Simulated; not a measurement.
## Dielectric function and optical constants of Al2Pt: ground state and bands

DFT, PBE, plane-wave PAW, default files, scalar-relativistic, ground state.

The self-consistent density comes first; it also tells whether there is a gap, which decides the occupations and the need for a Drude term.

The database entry behind the starting cell differs from later determinations by our own check (0.1 to 0.3 % short, probably kX units), so it need not match the best structure at ambient conditions.

input.yaml reads:

```yaml
crystal:
  lattice:
    - [0.0, 2.955, 2.955]
    - [2.955, 0.0, 2.955]
    - [2.955, 2.955, 0.0]
  atoms:
    - { symbol: Pt, position: [0.0, 0.0, 0.0] }
    - { symbol: Al, position: [0.75, 0.75, 0.75] }
    - { symbol: Al, position: [0.25, 0.25, 0.25] }
kpoints:
  mp_grid: { grid: [7, 7, 7] }
  band_path:
    path:
      - [[0.0, 0.0, 0.0], [0.5, 0.0, 0.5], [0.5, 0.25, 0.75], [0.375, 0.375, 0.75], [0.0, 0.0, 0.0], [0.5, 0.5, 0.5], [0.625, 0.25, 0.625], [0.5, 0.25, 0.75], [0.5, 0.5, 0.5], [0.375, 0.375, 0.75]]
      - [[0.625, 0.25, 0.625], [0.5, 0.0, 0.5]]
    npoints: 6
scf:
  occupations: { method: fermi_dirac, width: 0.05 }
  n_extra_bands: 7
hamiltonian:
  xc: pbe
  pseudopotentials: { kind: paw }
output:
  forces: true
  stress: true
  populations: true
  write_bands: true
  write_density: true
  write_potential: true
  elf: true
  volumetric_format: npy
```

Started as:

```
$ dft run input.yaml --threads 4 --pin off --max-ram 8192MiB --backend cpu --events-out ev --progress --plain --runs-dir out
```

**Question.** What does this run give for the electronic bands?

An even count of 24 valence electrons could fill 12 bands, but bands overlap in energy here, so the system is a metal.

Electrostatic potential energy in the ac plane of a cell with a along [110], b along [-110] and c along [001] of the cube at fractional y = 0.000, with atoms of Pt and Al within 0.2 Å of it. With pseudopotentials it is smooth inside the atoms' cores, unlike the true potential.

ELF in the ac plane of a cell with a along [110], b along [-110] and c along [001] of the cube at fractional y = 0.000, with atoms of Pt and Al within 0.2 Å of it. It is the smooth field of the valence electrons, not physical close to the nuclei.

Numbers from this step:

```
volume              : 51.61 Å³
gap on the path     : 0 eV
```

The electronic bands at the labelled points (eV, zero at the Fermi level; # counts the bands kept):

```
    point     #6     #7     #8     #9   #10   #11   #12    #13
        Γ  -3.70   2.98   3.83   3.83  3.83  5.42  5.42   5.42
  halfway  -3.46   0.03   0.53   0.53  3.08  3.86  7.54   7.62
        X  -3.41  -3.20  -1.59  -1.59  3.16  3.39  8.04  10.78
  halfway  -3.48  -3.26  -1.98  -1.14  3.76  4.16  6.99   9.07
        W  -3.26  -2.77  -2.77  -0.88  5.21  5.21  6.19   6.30
  halfway  -3.44  -3.01  -2.25  -0.76  4.01  5.56  6.13   7.74
        K  -3.64  -3.04  -1.99  -0.59  3.31  5.42  6.76   8.61
  halfway  -3.52  -1.21  -0.11   2.41  4.27  4.97  5.54   6.52
        Γ  -3.70   2.98   3.83   3.83  3.83  5.42  5.42   5.42
  halfway  -3.72  -0.87   2.29   2.29  3.77  5.45  5.49   5.49
        L  -3.48  -3.48   1.03   1.03  3.79  5.16  5.16   5.39
  halfway  -3.56  -3.26  -0.64   0.42  3.46  5.81  6.31   6.93
        U  -3.64  -3.04  -1.99  -0.59  3.31  5.42  6.76   8.61
  halfway  -3.44  -3.01  -2.25  -0.76  4.01  5.56  6.13   7.74
        W  -3.26  -2.77  -2.77  -0.88  5.21  5.21  6.19   6.30
  halfway  -3.50  -3.23  -0.96   0.14  3.88  5.21  6.86   7.27
        L  -3.48  -3.48   1.03   1.03  3.79  5.16  5.16   5.39
  halfway  -3.56  -3.26  -0.64   0.42  3.46  5.81  6.31   6.93
        K  -3.64  -3.04  -1.99  -0.59  3.31  5.42  6.76   8.61
jump to U  -3.64  -3.04  -1.99  -0.59  3.31  5.42  6.76   8.61
  halfway  -3.58  -3.36  -1.72  -1.29  3.25  3.95  7.54   9.91
        X  -3.41  -3.20  -1.59  -1.59  3.16  3.39  8.04  10.78
```

Ten even steps from '0' (-58 eV) to '9' (15 eV), each cell a mean:
```
01589999850003799999720
24788778874236887788863
78987777898788877777887
99977887899999878887899
99987887899999877877899
99987777899999987778999
99998888999999998889999
99999999999999999999999
99999999999999999999999
99998778999999987778999
99987777899999977777999
99977887899999878887899
99987887899999877877899
57887777887568887778876
02688888862014898889841
00589999850002799999720
```

Ten even steps from '_' (0.02) to '@' (0.68), each cell a mean:
```
@@%%**++########++**%%@@@@##++**%%####**++##@@
%%**++##%%****%%##++**%%##++**%%##++##%%****##
++++**@@**....**%%**++++++++%%%%--..--%%##++++
==++####::....::####++==++**%%++__....++##**++
--==++==....__..++++==--==++++::__..__--++++==
..::------::::--==--::....::----::::--==--::..
____..--++****++--..______..::==**##**==::..__
____..--++####++--..________::==**##**==::____
____..--++####++--..________::==**##**==::____
__..::==++++++==--::..____..--==++++++==--..__
::--====::__..::====--::::--==--..__..--==--::
==++**++........++**++====++**--__::__--**++==
==++##%%--____--%%##++====**%%**..__..##%%**==
**++**%%##----%%%%++++****++##%%++::++@@##++**
@@##++**%%####%%**++##@@%%**++##%%##%%##++**%%
@@@@**++########++**@@@@@@##++**######**++%%@@
```

The run (SCF and bands, PBE, Al2Pt, 3 atoms, k-mesh 7×7×7, cutoff 420 eV) took 1.4 s on 4 threads of Arm Neoverse V1, shared host.

[Logs are printed without paths, hosts, clocks, repeated set-up lines and the standing remarks that a program may print on its own settings, such as how far it seeks lower states.]

[Hosts, paths, dates, database ids (printed as entryN), source tags and the programs' standing remarks are cut or masked in the printed files.]
